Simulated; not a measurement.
# MoSeO (model structure) sheet: optical absorption

Wanted: the polarisability per area and the absorbance of a MoSeO (model structure) sheet. The structure is a model built here, which may or may not match a known phase.

Calculated with an electronic-structure code; DFT, PBE, plane-wave PAW, default files, scalar-relativistic, independent-particle optical response without local fields.

## (1) The starting structure

The cell holds 3 atoms: 1 Mo, 1 Se and 1 O. Cell: a = 2.951 Å, b = 2.951 Å, c = 29.619 Å, α = 90.0°, β = 90.0°, γ = 120.0°. All S replaced by O in a single layer of MoSeS. Vacuum lies along c. The height across the vacuum is the one that the program set for its solve, not the one typed.

## (2) Relaxation

Spectra hang on bond lengths, so the cell is first brought to its minimum.

This step: DFT, PBE, plane-wave PAW, default files, scalar-relativistic, relaxation.

input.yaml

```yaml
crystal:
  lattice:
    - [2.95128919, 0.0, 0.0]
    - [-1.47564459, 2.55589141, 0.0]
    - [0.0, 0.0, 19.20653151]
  atoms:
    - { symbol: Mo, position: [0.0, 0.0, 0.50405145] }
    - { symbol: Se, position: [0.66666667, 0.33333333, 0.42425577] }
    - { symbol: O, position: [0.66666667, 0.33333333, 0.57574423] }
  periodic: [true, true, false]
kpoints:
  mp_grid: { grid: [10, 10, 1] }
scf:
  occupations: { method: fermi_dirac, width: 0.05 }
hamiltonian:
  xc: pbe
  pseudopotentials: { kind: paw }
output:
  forces: true
  stress: true
relax:
  f_tol: 0.02
  max_steps: 50
  cell: {}
```

Started as:

```
dft run input.yaml --threads 4 --pin off --max-ram 8192MiB --backend cpu --events-out ev --progress --plain --runs-dir out
```

Numbers of over 12 decimals in the logs are rounded to 6 here.

Output:

```text
Warning: crystal.periodic: the lattice vector that does not repeat stood 0.000° off the slab's normal, 19.207 Å along it as the deck builds it. The run solves the slab on a vector along the normal, 29.619 Å long, with every atom where it was (on the deck's vector they left 16.30 Å outside them, and the widest stretch free of ions among them is 1.53 Å). A fractional position that the run reports is one of the run's ce [...]
crystal.periodic: the lattice vector that does not repeat stood 0.000° off the slab's normal, 19.207 Å along it as the deck builds it. The run solves the slab on a vector along the normal, 29.619 Å long, with every atom where it was (on the deck's vector they left 16.30 Å outside them, and the widest stretch free of ions among them is 1.53 Å). A fractional position that the run reports is one of the run's cell, which [...]
Engine: dft, x86_64-unknown-linux-gnu
Pseudopotentials: kind: paw
Pseudopotential: Mo, paw, valence charge 14, recommended cutoff 420 eV (normal), Mo.paw
Pseudopotential: Se, paw, valence charge 16, recommended cutoff 420 eV (normal), Se.paw
Pseudopotential: O, paw, valence charge 6, recommended cutoff 420 eV (normal), O.paw
Functional definition: PBE
  parameter kappa = 0.804
  parameter beta = 0.066725
  exchange = pbe_x(kappa = kappa, mu = beta*pi^2/3)
  correlation = pbe_c(beta = beta)
Crystal: 3 atoms, lattice volume = 223.422 Å³
Basis set: ecut = 420 eV, 4287 PW (Γ), exchange–correlation on 40×40×400 points (8 copies of the dense FFT grid, shifted against one another)
Bands: 22, of which v1, the nominal top of the filled ones, is band 18 counted from 1 (17 counted from 0)
Symmetry: 6 space group operations
Space group: P3m1 (ITA 156), of the structure as read, at distance tolerance 6.1e-5 Å
k-points: 14 of 100 (time reversal used)
Non-local potential: Mo, projectors of the file, l = 0: 3, l = 1: 2, l = 2: 2, l = 3: 1
Non-local potential: Se, projectors of the file, l = 0: 2, l = 1: 2, l = 2: 3, l = 3: 1
Non-local potential: O, projectors of the file, l = 0: 2, l = 1: 2, l = 2: 1
PAW form: soft (Blöchl's): semilocal exchange-correlation on the pseudo side does not see the compensation charge
PAW one-centre angular grid: Mo, 590 points (default); XC on 64 Gauss nodes
PAW one-centre angular grid: Se, 590 points (default); XC on 64 Gauss nodes
PAW one-centre angular grid: O, 110 points (default); XC on 64 Gauss nodes
Initial density: superposition of atomic densities (neutral atoms: chi_scale 0, normalization atom), corrected by the library's trained network
Initial wavefunctions: pseudopotential atomic-orbital guess
Functional: x = pbe(κ = 0.804, μ = 0.219515), c = pbe(β = 0.066725)
SCF iter   1: F=—  HF=-10992.070775 eV  |F-HF|=—  |Δ(HF+E_count)|=         —  Δρ=7.16e-3  dr2=5.30e-1  ethr=1.77e-3  ⟨swp⟩=14.9  Hψ=2516  notcnv=0
preconditioner: auto → Resta (q_TF=auto, 2.013 Å⁻¹)  ε∞=2.3  [insulator: Δε(μ)=2.056 eV  Ē_g=9.316 eV  σ=0.050 eV  W_gap=1.00  n_scr=18 (ndim 8)  ℏωp=10.5 eV  f_vac=0.790  D(μ)=0.00/eV (n_scr^D=0)  ε∞_Penn≈2.3  vacuum switching on, ρ_ref=6.3e-3 e/Å³]
SCF iter   2: F=—  HF=-10992.188129 eV  |F-HF|=—  |Δ(HF+E_count)|=   1.17e-1  Δρ=1.41e-2  dr2=1.76e0  ethr=1.47e-3  ⟨swp⟩=4.5  Hψ=724  notcnv=0  recentre
SCF iter   3: F=—  HF=-10992.027932 eV  |F-HF|=—  |Δ(HF+E_count)|=   1.60e-1  Δρ=2.80e-3  dr2=1.99e-2  ethr=1.47e-3  ⟨swp⟩=3.4  Hψ=599  notcnv=0
SCF iter   4: F=—  HF=-10992.029930 eV  |F-HF|=—  |Δ(HF+E_count)|=   2.00e-3  Δρ=1.34e-3  dr2=6.80e-3  ethr=5.53e-5  ⟨swp⟩=3.4  Hψ=718  notcnv=0
SCF iter   5: F=—  HF=-10992.029791 eV  |F-HF|=—  |Δ(HF+E_count)|=   1.39e-4  Δρ=6.36e-4  dr2=1.04e-3  ethr=1.89e-5  ⟨swp⟩=3.1  Hψ=557  notcnv=0
SCF iter   6: F=—  HF=-10992.029772 eV  |F-HF|=—  |Δ(HF+E_count)|=   1.89e-5  Δρ=4.45e-4  dr2=9.23e-4  ethr=2.89e-6  ⟨swp⟩=3.8  Hψ=696  notcnv=0
SCF iter   7: F=—  HF=-10992.029709 eV  |F-HF|=—  |Δ(HF+E_count)|=   6.32e-5  Δρ=2.36e-4  dr2=2.54e-4  ethr=2.56e-6  ⟨swp⟩=1.4  Hψ=336  notcnv=0
SCF iter   8: F=—  HF=-10992.029693 eV  |F-HF|=—  |Δ(HF+E_count)|=   1.57e-5  Δρ=5.07e-5  dr2=1.36e-5  ethr=7.05e-7  ⟨swp⟩=2.8  Hψ=414  notcnv=0
SCF iter   9: F=—  HF=-10992.029628 eV  |F-HF|=—  |Δ(HF+E_count)|=   6.54e-5  Δρ=1.55e-5  dr2=9.38e-7  ethr=3.78e-8  ⟨swp⟩=3.7  Hψ=685  notcnv=0
SCF iter  10: F=-10992.029628 eV  HF=-10992.029628 eV  |F-HF|=7.29e-8  |Δ(HF+E_count)|=   1.27e-7  Δρ=4.73e-6  dr2=7.89e-8  ethr=2.78e-10  ⟨swp⟩=6.3  Hψ=1897  notcnv=0
SCF 1 converged in 10 iterations: F = -10992.029628 eV  dr2 = 7.89e-8
  greatest PAW one-centre occupation: 1.000 electrons in one spin orbital (limit 2), on the Se atom at site 1 (counted from 0), in its partial waves of l = 2
relax step   1: F+E_penalty+E_count = -10992.02962750 eV  Δ(F+E_penalty+E_count) = +0.000e0 eV  max|allowed force component| = 1.008e1 eV/Å  Δτ_max = 0.0000 Å  P = +15.581 N/m  Ω = 223.422 Å³  fix = [c, alpha, beta]  reactions: c +0.000 N/m  (10 SCF iters, dr2 threshold 1.00e-7 eV, accepted)
Crystal: 3 atoms, lattice volume = 245.759 Å³
Basis set: ecut = 420 eV, 4779 PW (Γ), exchange–correlation on 40×40×400 points (8 copies of the dense FFT grid, shifted against one another)
Initial density: handed on by an earlier stage of this run
Initial wavefunctions: those handed on with the density
iter 1 solved again at ethr=1.46e-3 eV; its pass at ethr=3.10e-3 eV (dr2=5.24e-1 eV) is discarded
SCF iter   1: F=—  HF=-10993.467029 eV  |F-HF|=—  |Δ(HF+E_count)|=         —  Δρ=1.65e-2  dr2=5.22e-1  ethr=1.46e-3  ⟨swp⟩=1.1  Hψ=2714  notcnv=0
preconditioner: auto → Resta (q_TF=auto, 1.981 Å⁻¹)  ε∞=2.2  [insulator: Δε(μ)=0.616 eV  Ē_g=9.081 eV  σ=0.050 eV  W_gap=0.99  n_scr=18 (ndim 8)  ℏωp=10.0 eV  f_vac=0.790  D(μ)=0.00/eV (n_scr^D=0)  ε∞_Penn≈2.2  vacuum switching on, ρ_ref=6.0e-3 e/Å³]
SCF iter   2: F=—  HF=-10993.399382 eV  |F-HF|=—  |Δ(HF+E_count)|=   6.76e-2  Δρ=1.03e-2  dr2=3.67e-1  ethr=1.45e-3  ⟨swp⟩=3.4  Hψ=620  notcnv=0
preconditioner: auto → LDOS  [insulator: Δε(μ)=0.282 eV  Ē_g=8.850 eV  σ=0.050 eV  W_gap=0.85  n_scr=18 (ndim 8)  ℏωp=10.0 eV  f_vac=0.790  D(μ)=0.11/eV (n_scr^D=2)  ε∞_Penn≈2.3  β→1.0]
SCF iter   3: F=—  HF=-10993.370191 eV  |F-HF|=—  |Δ(HF+E_count)|=   2.92e-2  Δρ=4.84e-3  dr2=1.43e-1  ethr=1.02e-3  ⟨swp⟩=3.0  Hψ=616  notcnv=0
SCF iter   4: F=—  HF=-10993.358439 eV  |F-HF|=—  |Δ(HF+E_count)|=   1.18e-2  Δρ=2.71e-3  dr2=4.00e-2  ethr=3.98e-4  ⟨swp⟩=3.2  Hψ=532  notcnv=0
SCF iter   5: F=—  HF=-10993.354448 eV  |F-HF|=—  |Δ(HF+E_count)|=   3.99e-3  Δρ=7.91e-4  dr2=1.85e-3  ethr=1.11e-4  ⟨swp⟩=3.2  Hψ=545  notcnv=0
[...]
SCF iter   2: F=—  HF=-10993.405710 eV  |F-HF|=—  |Δ(HF+E_count)|=   6.84e-3  Δρ=1.61e-3  dr2=7.94e-3  ethr=7.52e-5  ⟨swp⟩=2.1  Hψ=460  notcnv=0
SCF iter   3: F=—  HF=-10993.407525 eV  |F-HF|=—  |Δ(HF+E_count)|=   1.81e-3  Δρ=1.49e-3  dr2=3.13e-2  ethr=2.21e-5  ⟨swp⟩=2.9  Hψ=567  notcnv=0  recentre
SCF iter   4: F=—  HF=-10993.404988 eV  |F-HF|=—  |Δ(HF+E_count)|=   2.54e-3  Δρ=4.46e-4  dr2=2.85e-4  ethr=2.21e-5  ⟨swp⟩=2.9  Hψ=528  notcnv=0
SCF iter   5: F=—  HF=-10993.404978 eV  |F-HF|=—  |Δ(HF+E_count)|=   1.01e-5  Δρ=3.14e-4  dr2=2.56e-4  ethr=7.92e-7  ⟨swp⟩=3.2  Hψ=684  notcnv=0
SCF iter   6: F=—  HF=-10993.404947 eV  |F-HF|=—  |Δ(HF+E_count)|=   3.11e-5  Δρ=6.48e-5  dr2=8.80e-6  ethr=7.12e-7  ⟨swp⟩=3.4  Hψ=544  notcnv=0
SCF iter   7: F=—  HF=-10993.404944 eV  |F-HF|=—  |Δ(HF+E_count)|=   3.31e-6  Δρ=2.59e-5  dr2=1.24e-6  ethr=2.45e-8  ⟨swp⟩=4.1  Hψ=746  notcnv=0
SCF iter   8: F=-10993.404944 eV  HF=-10993.404944 eV  |F-HF|=2.35e-8  |Δ(HF+E_count)|=   6.18e-9  Δρ=6.96e-6  dr2=1.03e-7  ethr=8.33e-10  ⟨swp⟩=8.0  Hψ=1547  notcnv=0
SCF 3 converged in 8 iterations: F = -10993.404944 eV  dr2 = 1.03e-7
relax step   3: F+E_penalty+E_count = -10993.40494374 eV  Δ(F+E_penalty+E_count) = -5.023e-2 eV  max|allowed force component| = 2.932e-1 eV/Å  Δτ_max = 0.0539 Å  P = -0.301 N/m  Ω = 240.818 Å³  energy of the carried Pulay correction = -6.221e-3 eV  fix = [c, alpha, beta]  reactions: c -0.000 N/m  (8 SCF iters, dr2 threshold 3.00e-7 eV, accepted)
[...]
relax step   4: F+E_penalty+E_count = -10993.40733473 eV  Δ(F+E_penalty+E_count) = -2.391e-3 eV  max|allowed force component| = 7.055e-2 eV/Å  Δτ_max = 0.0095 Å  P = -0.235 N/m  Ω = 241.153 Å³  energy of the carried Pulay correction = -6.336e-3 eV  fix = [c, alpha, beta]  reactions: c -0.000 N/m  (6 SCF iters, dr2 threshold 3.00e-7 eV, accepted)
[...]
relax step   5: F+E_penalty+E_count = -10993.40769395 eV  Δ(F+E_penalty+E_count) = -3.592e-4 eV  max|allowed force component| = 1.953e-2 eV/Å  Δτ_max = 0.0023 Å  P = +0.128 N/m  Ω = 240.606 Å³  energy of the carried Pulay correction = -6.148e-3 eV  fix = [c, alpha, beta]  reactions: c +0.000 N/m  (5 SCF iters, dr2 threshold 3.00e-7 eV, accepted)
[...]
relax step   6: F+E_penalty+E_count = -10993.40764680 eV  Δ(F+E_penalty+E_count) = +4.715e-5 eV  max|allowed force component| = 1.244e-4 eV/Å  Δτ_max = 0.0004 Å  P = -0.001 N/m  Ω = 240.855 Å³  energy of the carried Pulay correction = -6.234e-3 eV  fix = [c, alpha, beta]  reactions: c -0.000 N/m  (6 SCF iters, dr2 threshold 2.45e-8 eV, accepted)
[...]
relax step   7: F+E_penalty+E_count = -10993.41720002 eV  Δ(F+E_penalty+E_count) = -9.553e-3 eV  max|allowed force component| = 1.002e-3 eV/Å  Δτ_max = 0.0000 Å  P = +0.208 N/m  Ω = 240.855 Å³  fix = [c, alpha, beta]  reactions: c +0.000 N/m  stress off target by 2.08e-1 N/m on what of the cell is left free  SCF on the basis re-selected at this cell (its energy is not comparable with the rows above)  (10 SCF iters)
[...]
relax step   8: F+E_penalty+E_count = -10993.41715487 eV  Δ(F+E_penalty+E_count) = +4.515e-5 eV  max|allowed force component| = 5.741e-4 eV/Å  Δτ_max = 0.0010 Å  P = +0.014 N/m  Ω = 241.310 Å³  energy of the carried Pulay correction = -1.505e-4 eV  fix = [c, alpha, beta]  reactions: c +0.000 N/m  (6 SCF iters, dr2 threshold 6.47e-8 eV, accepted)
iter 1 solved again at ethr=5.96e-8 eV; its pass at ethr=3.10e-3 eV (dr2=2.15e-5 eV) is discarded
SCF iter   1: F=—  HF=-10993.416590 eV  |F-HF|=—  |Δ(HF+E_count)|=         —  Δρ=4.53e-5  dr2=1.44e-7  ethr=5.96e-8  ⟨swp⟩=7.2  Hψ=4013  notcnv=0
preconditioner: auto → Resta (q_TF=auto, 1.987 Å⁻¹)  ε∞=2.3  [insulator: Δε(μ)=0.874 eV  Ē_g=8.985 eV  σ=0.050 eV  W_gap=1.00  n_scr=18 (ndim 8)  ℏωp=10.1 eV  f_vac=0.789  D(μ)=0.00/eV (n_scr^D=0)  ε∞_Penn≈2.3  vacuum switching on, ρ_ref=5.9e-3 e/Å³]
SCF iter   2: F=—  HF=-10993.416996 eV  |F-HF|=—  |Δ(HF+E_count)|=   4.06e-4  Δρ=2.29e-5  dr2=1.25e-7  ethr=4.00e-10  ⟨swp⟩=4.6  Hψ=829  notcnv=0
SCF iter   3: F=—  HF=-10993.417170 eV  |F-HF|=—  |Δ(HF+E_count)|=   1.74e-4  Δρ=1.33e-5  dr2=1.61e-7  ethr=3.47e-10  ⟨swp⟩=3.5  Hψ=531  notcnv=0
SCF iter   4: F=—  HF=-10993.417290 eV  |F-HF|=—  |Δ(HF+E_count)|=   1.21e-4  Δρ=2.59e-6  dr2=3.03e-8  ethr=3.47e-10  ⟨swp⟩=3.3  Hψ=479  notcnv=0
SCF iter   5: F=—  HF=-10993.417299 eV  |F-HF|=—  |Δ(HF+E_count)|=   8.83e-6  Δρ=6.75e-7  dr2=1.23e-9  ethr=8.42e-11  ⟨swp⟩=2.6  Hψ=449  notcnv=0
SCF iter   6: F=—  HF=-10993.417301 eV  |F-HF|=—  |Δ(HF+E_count)|=   1.90e-6  Δρ=1.93e-7  dr2=1.68e-10  ethr=3.41e-12  ⟨swp⟩=3.7  Hψ=606  notcnv=0
SCF iter   7: F=—  HF=-10993.417301 eV  |F-HF|=—  |Δ(HF+E_count)|=   4.79e-9  Δρ=1.09e-7  dr2=3.20e-11  ethr=1.00e-12  ⟨swp⟩=2.3  Hψ=421  notcnv=0
SCF iter   8: F=-10993.417301 eV  HF=-10993.417301 eV  |F-HF|=3.13e-9  |Δ(HF+E_count)|=   1.02e-7  Δρ=1.94e-8  dr2=8.25e-13  ethr=1.00e-12  ⟨swp⟩=10.8  Hψ=2007  notcnv=0
SCF 9 converged in 8 iterations: F = -10993.417301 eV  dr2 = 8.25e-13
relax step   9: F+E_penalty+E_count = -10993.41730118 eV  Δ(F+E_penalty+E_count) = -1.463e-4 eV  max|allowed force component| = 5.706e-4 eV/Å  Δτ_max = 0.0000 Å  P = +0.015 N/m  Ω = 241.310 Å³  fix = [c, alpha, beta]  reactions: c +0.000 N/m  stress off target by 1.53e-2 N/m on what of the cell is left free  SCF on the basis re-selected at this cell (its energy is not comparable with the rows above)  (8 SCF iters)
basis re-selected at this cell: Δ(F+E_penalty+E_count) = -1.463e-4 eV, ΔP = +0.001 N/m vs the last step (what re-selecting the basis moved, of the pressure what is left beyond the Pulay correction that the steps carried, after the strain that the cell walked since its last selection, with what the two solves' SCF thresholds leave and, on support functions, any second-order correction that the steps lacked; it is no m [...]
SCF converged after 8 iterations
Free energy (F): -10993.417301 eV
Harris-Foulkes:  -10993.417301 eV  (|F-HF|=3.13e-9)
Internal energy: -10993.417292 eV  (E = F + TS)
E sigma→0 (E₀):  -10993.417297 eV
Entropy (-TS):   -0.000009 eV (-0.003 meV/atom)
Fermi energy:    -4.877969 eV
--- Per-component energies (eV) ---
  E_band       = -1134.754749
  E_kinetic    = 733.390636
  E_local      = -89960.620811  (includes V_loc(G=0)·N_el)
  E_nonlocal   = -405.840318
  E_hartree    = 44439.468143
  E_xc         = -361.567923
  E_vxc        = -421.451573  (∫ρ·V_xc dr)
  E_paw        = -5269.509918  (= ΣΔE_a)
  E_vpaw       = 40.829148  (= ΣTr[D̂ρ^β])
  E_aug_tail   = 0.001823  (compensation charges beyond the density's cutoff)
  E_ewald      = 39831.261076
  E_smearing   = -0.000009  (= −TS)
  E_closure    = 0.000000  (closes the sum)
  Σ components = -10993.417301   (vs F -10993.417301, Δ=0.00e0)
--- Forces (eV/Å), atoms counted from 1 ---
  atom   1  Mo    -0.00000000    -0.00000000     0.00045633
  atom   2  Se    -0.00000000    -0.00000000    -0.00057061
  atom   3  O     -0.00000000    -0.00000000     0.00011413
  max |Σ_I F_I| component: 1.52e-7 eV/Å
--- 2D stress c σ (N/m, compression-positive) ---
        0.015320       0.000000       0.000000
        0.000000       0.015320      -0.000000
        0.000000      -0.000000       0.000000
  P = ½ c Tr σ = 0.0153 N/m
--- Relaxed structure (7 steps of the walk, 7 accepted, 2 SCFs on fresh bases) ---
  F+E_penalty+E_count = -10993.41730118 eV   max|allowed force component| = 5.706e-4 eV/Å   (the final SCF, on the basis selected at the relaxed cell)
  cell:  # Å, volume = 241.3097 Å³
    - [3.067156, -3.0000846943003505e-9, 0]
    - [-1.533578, 2.656235, 0]
    - [0, 0, 29.619136]
  atoms:
    - { symbol: Mo, position: [2.3456430311805715e-17, 1.2151926455776047e-18, 0.332519] }
    - { symbol: Se, position: [0.666667, 0.333333, 0.272757] }
    - { symbol: O, position: [0.666667, 0.333333, 0.370027] }
```

Elapsed: 27 s, on 4 threads of Intel Xeon Platinum 8259CL at 2.50GHz (Skylake/Cascade Lake), shared host; peak memory 0.59 GiB; 86 s of CPU time.

With the open boundary the program solves in a cell lengthened to 29.6 Å along the normal; volumes below are of that cell.

Step by step:

| step | energy less that of the first step (eV) | largest force component (eV/Å) | volume (Å³) |
| --- | --- | --- | --- |
| 1 | 0.0000 | 10.0776 | 223.42 |
| 2 | -1.3251 | 1.3004 | 245.76 |
| 3 | -1.3753 | 0.2932 | 240.82 |
| 4 | -1.3777 | 0.0706 | 241.15 |
| 5 | -1.3781 | 0.0195 | 240.61 |
| 6 | -1.3780 | 0.0001 | 240.85 |
| 7* | -1.3876 | 0.0010 | 240.85 |
| 8 | -1.3875 | 0.0006 | 241.31 |
| 9* | -1.3877 | 0.0006 | 241.31 |

Relaxation steps marked * repeat the geometry before them on a plane-wave basis chosen anew for their cell, so energy and pressure can jump there.

The run keeps the 6 symmetry operations that it works with, so distortions that break them were not tested.

| cell as run | before | after | change |
| --- | --- | --- | --- |
| a (Å) | 2.951 | 3.067 | +3.9 % |
| b (Å) | 2.951 | 3.067 | +3.9 % |

The atoms that moved most (Å, along periodic axes as changes of fractional coordinates times the final cell, across vacuum about the mean position):

| atom | dx | dy | dz | length |
| --- | --- | --- | --- | --- |
| Mo1 | 0.000 | 0.000 | 0.168 | 0.168 |
| O3 | 0.000 | 0.000 | -0.098 | 0.098 |
| Se2 | 0.000 | 0.000 | -0.070 | 0.070 |

Final coordinates:

```cif
data_structure
_symmetry_space_group_name_H-M 'P 1'
_symmetry_Int_Tables_number 1
_cell_length_a 3.0672
_cell_length_b 3.0672
_cell_length_c 29.6191
_cell_angle_alpha 90.000
_cell_angle_beta 90.000
_cell_angle_gamma 120.000
_cell_volume 241.31
loop_
_atom_site_label
_atom_site_type_symbol
_atom_site_fract_x
_atom_site_fract_y
_atom_site_fract_z
_atom_site_occupancy
Mo1 Mo 0.00000 0.00000 0.33252 1
Se2 Se 0.66667 0.33333 0.27276 1
O3 O 0.66667 0.33333 0.37003 1
```

The relaxation ends with a largest force component of 5.7e-4 eV/Å.

(Continued in part 2 of 2.)

[Logs are printed without paths, hosts, clocks, repeated set-up lines and the standing remarks that a program may print on its own settings, such as how far it seeks lower states.]

[Hosts, paths, dates, database ids (printed as entryN), source tags and the programs' standing remarks are cut or masked in the printed files.]
